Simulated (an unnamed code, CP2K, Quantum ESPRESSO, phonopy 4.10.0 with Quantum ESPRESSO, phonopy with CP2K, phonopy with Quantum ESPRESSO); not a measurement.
# HfO2 (Fm-3m): bases and programs for finite displacements

How far do programs and bases agree on the phonons of HfO2 (Fm-3m)?

Method: DFT LDA, scalar-relativistic, plane waves, PseudoDojo norm-conserving pseudopotentials (first level), in Quantum ESPRESSO 7.5.

### 1. The structure

Symmetry: Fm-3m, No. 225, cubic system. Conventional cell: a = 5.115 Å, b = 5.115 Å, c = 5.115 Å, α = 90.00°, β = 90.00°, γ = 90.00°. Nearest to Hf lie 8 O at 2.21 Å. Nearest to O lie 4 Hf at 2.21 Å. Farther neighbours and most contacts between anions are not listed.

### 2. A first look

A cheap run with smearing and empty bands tells whether the crystal has a gap, which sets the smearing width and the k meshes later on.

This step: DFT LDA, scalar-relativistic, plane waves, PAW; PAW set soft_1 (unnamed code).

Input file input.yaml:

```yaml
crystal:
  lattice:
    - [0.0, 2.5575, 2.5575]
    - [2.5575, 0.0, 2.5575]
    - [2.5575, 2.5575, 0.0]
  atoms:
    - { symbol: Hf, position: [0.0, 0.0, 0.0] }
    - { symbol: O, position: [0.25, 0.25, 0.25] }
    - { symbol: O, position: [0.75, 0.75, 0.75] }
kpoints:
  mp_grid: { grid: [6, 6, 6] }
hamiltonian:
  xc: lda
  pseudopotentials: { kind: paw, paw: { folder: soft_1 }, xc_functional: pbe }
scf:
  occupations: { method: gaussian, width: 0.1 }
output:
  forces: true
  stress: true
  eigenvalues: true
```

Started as:

```console
$ dft run input.yaml --threads 4 --pin off --max-ram 9216MiB --backend cpu --events-out ev --progress --plain --runs-dir out
```

Numbers of over 12 decimals in the logs are rounded to 6 here.

The program printed:

```text
Engine: dft, aarch64-unknown-linux-gnu
Pseudopotentials: kind: paw
Pseudopotential: Hf, paw, valence charge 26, recommended cutoff 420 eV (normal), soft_1/Hf.paw
Pseudopotential: O, paw, valence charge 6, recommended cutoff 420 eV (normal), soft_1/O.paw
Functional definition: SPW92
  exchange = slater_x
  correlation = pw_c
Crystal: 3 atoms, lattice volume = 33.456 Å³
Basis set: ecut = 420 eV, 645 PW (Γ)
Bands: 23, of which v1, the nominal top of the filled ones, is band 19 counted from 1 (18 counted from 0)
Symmetry: 48 space group operations
Space group: Fm-3m (ITA 225), of the structure as read, at distance tolerance 3.2e-5 Å
k-points: 16 of 216
Non-local potential: Hf, projectors of the file, l = 0: 3, l = 1: 2, l = 2: 2, l = 3: 3
Non-local potential: O, projectors of the file, l = 0: 2, l = 1: 2, l = 2: 1
PAW form: soft (Blöchl's): semilocal exchange-correlation on the pseudo side does not see the compensation charge
[...]
E_core_change = 2.650931  (= ΣΔE_core)
  E_smearing   = -0.000000  (= −TS)
  E_closure    = 0.000000  (closes the sum)
  Σ components = -16593.501882   (vs F -16593.501882, Δ=0.00e0)
--- Forces (eV/Å), atoms counted from 1 ---
  atom   1  Hf    -0.00000000     0.00000000    -0.00000000
  atom   2  O     -0.00000000    -0.00000000     0.00000000
  atom   3  O     -0.00000000     0.00000000    -0.00000000
  max |Σ_I F_I| component: 1.73e-18 eV/Å
--- Stress (GPa, compression-positive) ---
      -16.458963      -0.000000       0.000000
       -0.000000     -16.458963      -0.000000
        0.000000      -0.000000     -16.458963
  P = ⅓ Tr σ = -16.4590 GPa (-164.590 kbar)
--- Band table (eV; the first three rows and the last of 16) ---
  k-point 0: bands = [... 15 lower, 8.6330, 13.3097, 13.3097, 13.3097, 17.5526, 17.5526, 19.3268, 23.9601]
  k-point 1: bands = [... 15 lower, 9.3413, 12.5516, 12.8496, 12.8496, 17.9945, 17.9945, 20.2770, 22.9405]
  k-point 2: bands = [... 15 lower, 10.6485, 11.3619, 12.2527, 12.2527, 18.3420, 18.3420, 20.4778, 23.0453]
  k-point 15: bands = [... 15 lower, 10.9078, 11.8454, 12.4609, 13.7738, 18.1046, 18.9693, 20.4467, 21.1055]
[key lines of the parts left out:]
SCF converged after 8 iterations
Free energy (F): -16593.501882 eV
Fermi energy:    15.675086 eV
```

Run time: 1 s. Hardware: 4 threads of Arm Neoverse V2, shared host; peak memory 0.28 GiB; 1.7 s of CPU time.

Numbers from this step:

```yaml
pressure: -16.46 GPa
gap_on_the_k_mesh: 3.506 eV
volume_per_atom: 11.15 Å³
```

A gap of 3.5 eV opens on this mesh, so the crystal is taken as an insulator; the start stands at -16 GPa.

### 3. The level's own cell, Quantum ESPRESSO LDA

A level has its own equilibrium cell, which is sought here; levels that aren't relaxed below take the first one's cell. Plane waves with PseudoDojo NC potentials: the basis doesn't move with the atoms and converges with the cutoff.

This step: DFT LDA, scalar-relativistic, plane waves, PseudoDojo norm-conserving pseudopotentials (Quantum ESPRESSO 7.5).

Input file relax.py:

```python
import os
import numpy as np
from ase.io import read, write
from ase.calculators.espresso import Espresso, EspressoProfile
from ase.constraints import FixSymmetry
from ase.optimize import BFGS
from ase.filters import FrechetCellFilter

def calculator(label):
    return Espresso(profile=EspressoProfile(command='mpirun -n 4 pw.x -nk 4', pseudo_dir=os.path.abspath('pseudo')), directory=label,
                    pseudopotentials={'Hf': 'Hf.upf', 'O': 'O.upf'}, kpts=(6, 6, 6),
                    input_data=dict(ecutwfc=88.0, ecutrho=352.0, occupations='smearing', smearing='gaussian', degauss=0.002, conv_thr=1e-10,
                                    mixing_beta=0.7, electron_maxstep=200, tprnfor=True, tstress=True))

atoms = read('POSCAR')
atoms.set_constraint(FixSymmetry(atoms, symprec=1e-3))
atoms.calc = calculator('relax')
opt = BFGS(FrechetCellFilter(atoms), trajectory='relax.traj')
if not opt.run(fmax=0.002, steps=80):
    raise RuntimeError('relaxation not converged')
print('cell', atoms.cell.cellpar().round(4), 'volume per atom', round(atoms.get_volume() / len(atoms), 4))
```

Input file POSCAR:

```
Hf O 
 1.0000000000000000
     0.0000000000000000    2.5575000000000001    2.5575000000000001
     2.5575000000000001    0.0000000000000000    2.5575000000000001
     2.5575000000000001    2.5575000000000001    0.0000000000000000
 Hf  O  
   1   2
Direct
  0.0000000000000000  0.0000000000000000 -0.0000000000000000
  0.2500000000000000  0.2500000000000000  0.2500000000000000
  0.7500000000000000  0.7500000000000000  0.7500000000000000
```

Started as:

```console
$ python relax.py
```

The program printed:

```text
[clock times left out]
Step          Energy          fmax
BFGS:    0    -2440.929704        1.533089
BFGS:    1    -2441.019353        1.194592
BFGS:    2    -2441.145053        0.148034
BFGS:    3    -2441.146812        0.011821
BFGS:    4    -2441.146822        0.000178
cell [ 3.5084  3.5084  3.5084 60.     60.     60.    ] volume per atom 10.179
```

Relaxation path:

| step | energy less that of the first step (eV) | volume (Å³) |
| --- | --- | --- |
| 1 | 0.0000 | 33.46 |
| 2 | -0.0896 | 32.73 |
| 3 | -0.2153 | 30.30 |
| 4 | -0.2171 | 30.56 |
| 5 | -0.2171 | 30.54 |

```csv
"conventional cell, symmetrised",before,after,change
a (Å),5.115,4.962,-3.0 %
b (Å),5.115,4.962,-3.0 %
c (Å),5.115,4.962,-3.0 %
volume (Å³/atom),11.15,10.18,-8.7 %
```

The relaxed structure:

```cif
data_structure
_symmetry_space_group_name_H-M 'P 1'
_symmetry_Int_Tables_number 1
_cell_length_a 3.5084
_cell_length_b 3.5084
_cell_length_c 3.5084
_cell_angle_alpha 60.000
_cell_angle_beta 60.000
_cell_angle_gamma 60.000
_cell_volume 30.54
loop_
_atom_site_label
_atom_site_type_symbol
_atom_site_fract_x
_atom_site_fract_y
_atom_site_fract_z
_atom_site_occupancy
Hf1 Hf 0.00000 0.00000 0.00000 1
O2 O 0.25000 0.25000 0.25000 1
O3 O 0.75000 0.75000 0.75000 1
```

Worked out from the results:

```yaml
volume_per_atom: 10.18 Å³
```

The cutoff is raised for this step, since the stress converges more slowly than the forces and a low one would shrink the cell.

### 4. Forces on displaced supercells, Quantum ESPRESSO LDA (own cell)

Moving one atom of a 2×2×2 supercell by 0.01 Å and reading all forces gives a row of force constants; symmetry keeps the number of cells small.

Input file forces.py:

```python
import os
import numpy as np
from ase.io import read, write
from ase.calculators.espresso import Espresso, EspressoProfile
from glob import glob

def calculator(label):
    return Espresso(profile=EspressoProfile(command='mpirun -n 4 pw.x -nk 4', pseudo_dir=os.path.abspath('pseudo')), directory=label,
                    pseudopotentials={'Hf': 'Hf.upf', 'O': 'O.upf'}, kpts=(3, 3, 3),
                    input_data=dict(ecutwfc=72.0, ecutrho=288.0, occupations='smearing', smearing='gaussian', degauss=0.002, conv_thr=1e-10,
                                    mixing_beta=0.7, electron_maxstep=200, tprnfor=True, tstress=False))

forces = []
for name in sorted(glob('POSCAR-*')):
    atoms = read(name, format='vasp')
    atoms.calc = calculator(name.replace('POSCAR', 'disp'))
    forces.append(atoms.get_forces())
    print(name, 'energy', round(atoms.get_potential_energy(), 6), 'eV  largest force', round(float(abs(forces[-1]).max()), 5), 'eV/A', flush=True)
np.save('forces.npy', np.array(forces))
```

Input file POSCAR:

```
Hf O 
 1.0000000000000000
     0.0000000000000000    2.4808379000000005    2.4808379000000005
     2.4808379000000000    0.0000000000000000    2.4808379000000005
     2.4808379000000000    2.4808379000000005    0.0000000000000000
 Hf  O  
   1   2
Direct
  0.0000000000000000  0.0000000000000000  0.0000000000000000
  0.2500000000000000  0.2500000000000000  0.2500000000000000
  0.7500000000000000  0.7500000000000000  0.7500000000000000
```

Input file displace.py:

```python
import phonopy
from phonopy.interface.calculator import read_crystal_structure, write_supercells_with_displacements

cell, info = read_crystal_structure('POSCAR', interface_mode='vasp')
ph = phonopy.Phonopy(cell, supercell_matrix=[2, 2, 2], primitive_matrix='P')
ph.generate_displacements(distance=0.01)
write_supercells_with_displacements('vasp', ph.supercell, ph.supercells_with_displacements)
ph.save('phonopy_disp.yaml')
print(len(ph.supercells_with_displacements), 'displaced supercells of', len(ph.supercell), 'atoms')
```

Started as:

```console
$ python displace.py
$ python forces.py
```

The program printed:

```text
POSCAR-001 energy -19529.020673 eV  largest force 0.1171 eV/A
POSCAR-002 energy -19529.020773 eV  largest force 0.10302 eV/A
```

The largest force components lie between 0.10 and 0.12 eV/Å.

### 5. Force constants by phonopy, Quantum ESPRESSO LDA (own cell)

Forces over shifts give the constants, symmetry fills in the rest, and the drift of the forces is removed so that the acoustic modes vanish at Γ. Only wavevectors that fit the supercell are exact.

Input file phonons.py:

```python
import numpy as np
import phonopy

ph = phonopy.load('phonopy_disp.yaml', produce_fc=False, is_nac=False)
f = np.load('forces.npy')
ph.forces = f - f.mean(axis=1, keepdims=True)
ph.produce_force_constants()
ph.symmetrize_force_constants()
ph.run_mesh([2, 2, 2], is_gamma_center=True)
for q, w, x in zip(ph.mesh.qpoints, ph.mesh.weights, ph.mesh.frequencies):
    print('q', np.round(q, 4), 'weight', w, 'THz', np.round(x, 3))
ph.run_mesh([15, 15, 15], is_gamma_center=True)
ph.run_thermal_properties(temperatures=[100, 300], cutoff_frequency=0.05)
for t, F, S, C in zip(*ph.thermal_properties.thermal_properties):
    print(f'T {t:.0f} K  F {F:.3f} kJ/mol  S {S:.3f} J/K/mol  Cv {C:.3f} J/K/mol')
```

Started as:

```console
$ python phonons.py
```

The program printed:

```text
q [0. 0. 0.] weight 1 THz [-0.    -0.     0.     7.763  7.763  7.763 18.326 18.326 18.326]
q [-0.5  0.   0. ] weight 4 THz [ 2.891  2.891  6.104 12.803 12.803 15.776 16.316 16.316 18.528]
q [-0.5 -0.5  0. ] weight 3 THz [-6.446  3.189  3.189  7.934  9.993  9.993 17.668 17.668 21.719]
T 100 K  F 19.100 kJ/mol  S 15.132 J/K/mol  Cv 22.661 J/K/mol
T 300 K  F 11.658 kJ/mol  S 57.811 J/K/mol  Cv 55.845 J/K/mol
```

Worked out from the results:

```yaml
share_of_modes_beyond_3i_cm_minus1_on_the_dense_interpolated_mesh: 0.0072
lowest_frequency_on_the_path: -215.0 cm⁻¹
highest_optical_zone_centre_mode_no_lo_to_term: 611.3 cm⁻¹
lowest_optical_zone_centre_mode: 258.9 cm⁻¹
lowest_mode_on_the_q_mesh_acoustic_ones_at_the_zone_centre_apart: -215.0 cm⁻¹
```

No LO-TO term; unit eigenvectors of the mass-weighted matrix. Modes at Γ, with each element's share of the kinetic energy:

| mode | frequency (cm⁻¹) | symmetry | Hf % | O % |
| --- | --- | --- | --- | --- |
| 1 | 0.0 | T1u | 85 | 15 |
| 2 | 0.0 | T1u | 85 | 15 |
| 3 | 0.0 | T1u | 85 | 15 |
| 4 | 258.9 | T1u | 15 | 85 |
| 5 | 258.9 | T1u | 15 | 85 |
| 6 | 258.9 | T1u | 15 | 85 |
| 7 | 611.3 | T2g | 0 | 100 |
| 8 | 611.3 | T2g | 0 | 100 |
| 9 | 611.3 | T2g | 0 | 100 |

Displacements in mode 6 (258.9 cm⁻¹), the largest set to 1:
```
Hf1  0.00 -0.18  0.11
O2   0.00  1.00 -0.61
O3   0.00  1.00 -0.61
```

Displacements in mode 7 (611.3 cm⁻¹), the largest set to 1:
```
Hf1  0.00  0.00  0.00
O2   1.00 -0.04 -0.79
O3  -1.00  0.04  0.79
```

Frequencies (cm⁻¹) at each irreducible wavevector; negative means imaginary. Frequencies by wavevector:

```csv
q (fractions),star,mode 1,mode 2,mode 3,mode 4,mode 5,mode 6,mode 7,mode 8,mode 9
0 0 0,1,0,0,0,258.9,258.9,258.9,611.3,611.3,611.3
-0.5 0 0,4,96.43,96.43,203.6,427.1,427.1,526.2,544.2,544.2,618
-0.5 -0.5 0,3,-215,106.4,106.4,264.6,333.3,333.3,589.4,589.4,724.5
```

Phonopy, no LO-TO term. The phonon branches at the labelled points (cm⁻¹):

| point | branch 1 | branch 2 | branch 3 | branch 4 | branch 5 | branch 6 | branch 7 | branch 8 | branch 9 |
| --- | --- | --- | --- | --- | --- | --- | --- | --- | --- |
| Γ | 0 | 0 | 0 | 259 | 259 | 259 | 611 | 611 | 611 |
| halfway | 67 | 67 | 194 | 321 | 321 | 420 | 553 | 611 | 611 |
| X | -215 | 106 | 106 | 265 | 333 | 333 | 589 | 589 | 724 |
| halfway | -176 | 106 | 125 | 256 | 338 | 350 | 587 | 594 | 718 |
| U | 83 | 105 | 159 | 234 | 354 | 393 | 577 | 601 | 700 |
| jump to K | 83 | 105 | 159 | 234 | 354 | 393 | 577 | 601 | 700 |
| halfway | 91 | 94 | 173 | 315 | 442 | 497 | 501 | 548 | 632 |
| Γ | 0 | 0 | 0 | 259 | 259 | 259 | 611 | 611 | 611 |
| halfway | 82 | 82 | 151 | 367 | 367 | 427 | 568 | 568 | 605 |
| L | 96 | 96 | 204 | 427 | 427 | 526 | 544 | 544 | 618 |
| halfway | 100 | 157 | 198 | 328 | 338 | 479 | 530 | 635 | 641 |
| W | 105 | 201 | 201 | 212 | 214 | 492 | 492 | 670 | 670 |
| halfway | -129 | 106 | 141 | 247 | 308 | 390 | 565 | 616 | 711 |
| X | -215 | 106 | 106 | 265 | 333 | 333 | 589 | 589 | 724 |

The phonon branches as a text plot (rows in cm⁻¹):

```
    705 |          *********                                *****
    666 |        **         ***                        *****
    627 |********              ************    ********     ***
    587 | **    **************    ***   *******    **         ***
    548 |   *  *          *********          **********     **
    509 |    **               ***              *****   *****
    470 |     *              * * *           **     *****  *
    431 |    * *          ***** *           *  *****        *
    392 |                *  *    **        * **     *        **
    353 |   *   * **********      **      ***        **        **
    313 |  * *****            *******    **           *      ****
    274 |****    * *****     *     ******              **   *  **
    235 |        **     *****                           ** ****
    196 |      **           ****              **************
    157 |    **   *      *****  **          **       **     **
    118 |   *      *************  **      **      ***************
     79 |  *   ****            ******   *************
     39 | *****                   ***** **
      0 |**              *           ***
    -39 |
    -78 |                                                    *
   -117 |          *
   -156 |               *                                     *
   -195 |           ****                                       **
         Γ           X  U|K            Γ         L        W     X
```

The phonon density of states has structure finer than the step of the table below, so its rows give means over 25 cm⁻¹, whole bins alone (the curve runs from -218 to 755 cm⁻¹). Peaks (cm⁻¹: height): Hf 100.0: 0.0476, 197.9: 0.0209; O 332.6: 0.0184, 479.5: 0.0120, 614.2: 0.0315.

Phonopy on the run's constants, 19x19x19 mesh, Gaussian sigma 7.0 cm-1. Table of phonon density of states by wavenumber; means over each step; values in 1/cm⁻¹/cell:

```csv
wavenumber (cm⁻¹),Hf,O
-200,0,2.3e-4
-175,0,4.0e-4
-150,0,4.5e-4
-125,0,5.1e-4
-100,0,3.4e-4
-75,0,1.8e-4
-50,0,2.6e-4
-25,7.6e-7,1.8e-4
0,3.9e-5,7.6e-6
25,5.8e-4,2.1e-4
50,0.00293,4.7e-4
75,0.0126,0.00129
100,0.0370,8.8e-4
125,0.0123,0.00108
150,0.0104,0.00136
175,0.0116,0.00224
200,0.0168,0.00177
225,0.00752,0.00187
250,0.00463,0.00293
275,8.2e-4,0.00513
300,5.8e-4,0.00926
325,7.2e-4,0.0167
350,4.1e-4,0.0144
375,2.4e-4,0.0118
400,1.6e-4,0.0112
425,1.3e-4,0.0110
450,1.1e-4,0.00875
475,1.5e-4,0.0105
500,9.9e-5,0.00764
525,3.7e-5,0.0107
550,3.3e-5,0.0152
575,3.7e-5,0.0175
600,4.0e-5,0.0242
625,2.9e-5,0.0238
650,1.4e-5,0.0122
675,8.8e-6,0.00767
700,0,0.00450
725,0,0.00110
```

The thermal lines of the log leave the imaginary modes out and are not taken as results.

The lowest mode on the 2×2×2 mesh, acoustic ones at Γ apart, is imaginary, 215i cm⁻¹.

### 6. Displaced cells, CP2K LDA SZV-MOLOPT-SR-GTH

Gaussian orbitals (SZV-MOLOPT-SR-GTH) carry the states and a plane-wave grid the density; both limit the forces.

This step: DFT LDA, Gaussian and plane waves, SZV-MOLOPT-SR-GTH basis, GTH pseudopotentials (CP2K 2026.2).

Input file forces.py:

```python
import os
import numpy as np
from ase.io import read, write
from ase.units import Rydberg
from ase.calculators.cp2k import CP2K
from glob import glob

INP = '''&FORCE_EVAL
 &DFT
  &XC
   &XC_FUNCTIONAL PADE
   &END
  &END
  &MGRID
   REL_CUTOFF 60
  &END
  &QS
   EPS_DEFAULT 1E-12
  &END
  &KPOINTS
   SCHEME MONKHORST-PACK 2 2 2
   GAMMA_CENTERED T
  &END
  &SCF
   EPS_SCF 2E-8
   SCF_GUESS ATOMIC
   ADDED_MOS 48
   &DIAGONALIZATION
   &END
   &MIXING
    METHOD BROYDEN_MIXING
    ALPHA 0.2
    NBUFFER 10
   &END
   &SMEAR
    METHOD FERMI_DIRAC
    ELECTRONIC_TEMPERATURE 300
   &END
  &END
 &END
&END'''

def calculator(label):
    return CP2K(command='mpirun -n 4 cp2k.psmp -s', label=label, xc=None, basis_set='SZV-MOLOPT-SR-GTH', basis_set_file='BASIS_MOLOPT',
                potential_file='GTH_POTENTIALS', pseudo_potential='GTH-PADE', cutoff=1200 * Rydberg, max_scf=200,
                stress_tensor=False, print_level='MEDIUM', inp=INP)

forces = []
for name in sorted(glob('POSCAR-*')):
    atoms = read(name, format='vasp')
    atoms.calc = calculator(name.replace('POSCAR', 'disp'))
    forces.append(atoms.get_forces())
    print(name, 'energy', round(atoms.get_potential_energy(), 6), 'eV  largest force', round(float(abs(forces[-1]).max()), 5), 'eV/A', flush=True)
    atoms.calc.close()
np.save('forces.npy', np.array(forces))
```

POSCAR is that of step 4.

displace.py is that of step 4.

Started as:

```console
$ python displace.py
$ python forces.py
```

The program printed:

```text
POSCAR-001 energy -17759.772358 eV  largest force 0.12605 eV/A
POSCAR-002 energy -17759.772439 eV  largest force 0.11467 eV/A
```

Worked out from the results:

* net force left over, by displaced cell: 1.00e-5, 6.60e-4 eV/Å

The largest force components lie between 0.11 and 0.13 eV/Å.

(Continued in part 2 of 2.)

[Host names and launcher messages were left out of these logs when they were recorded.]

[Logs are printed without paths, hosts, clocks, repeated set-up lines and the standing remarks that a program may print on its own settings, such as how far it seeks lower states.]

[Hosts, paths, dates, database ids (printed as entryN), source tags and the programs' standing remarks are cut or masked in the printed files.]
